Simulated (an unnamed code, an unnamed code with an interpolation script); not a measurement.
Rows from a G0W0 calculation on In2S3 (R-3c) (unnamed code; G0W0 on LDA, plane waves, PAW; 4×4×4 mesh, 1402 empty bands, screening to 200 eV), in eV. Spin-orbit coupling is left out.

| row | Σx | Σc | Vxc | Z |
| --- | --- | --- | --- | --- |
| A | -18.10 | 1.97 | -15.67 | 0.71 |
| B | -11.24 | -3.73 | -15.20 | 0.73 |
| C | -11.21 | -3.76 | -15.20 | 0.73 |
| D | -12.66 | -3.67 | -16.63 | 0.76 |
| E | -12.73 | -3.65 | -16.61 | 0.74 |
| F | -18.42 | 1.93 | -16.02 | 0.71 |

Q: Which rows are filled states and which are empty ones, and how can one tell?

Filled: A and F. Empty: B, C, D and E. The sign of Σc tells: for a filled state bare exchange, which holds its interaction with itself, lies below Vxc (Σx − Vxc is -2.4 eV or lower here) and screening gives part back as a positive Σc. For an empty state Σx lies above Vxc (+3.9 eV or more) and the Coulomb hole leaves Σc negative.

Cost of the run (unnamed code, G0W0, LDA, In2S3, 10 atoms, k-mesh 4×4×4, cutoff 420 eV, 1402 empty bands, screening cutoff 200 eV, contour deformation): 3.1 min of wall time on 1 × NVIDIA GB200 (shared by up to 2 runs) with 16 threads of Arm Neoverse V2, shared host.

[Runs of the session that timed out or met a known fault of the program may be left out.]

[Hosts, paths, dates, database ids (printed as entryN), source tags and the programs' standing remarks are cut or masked in the printed files.]
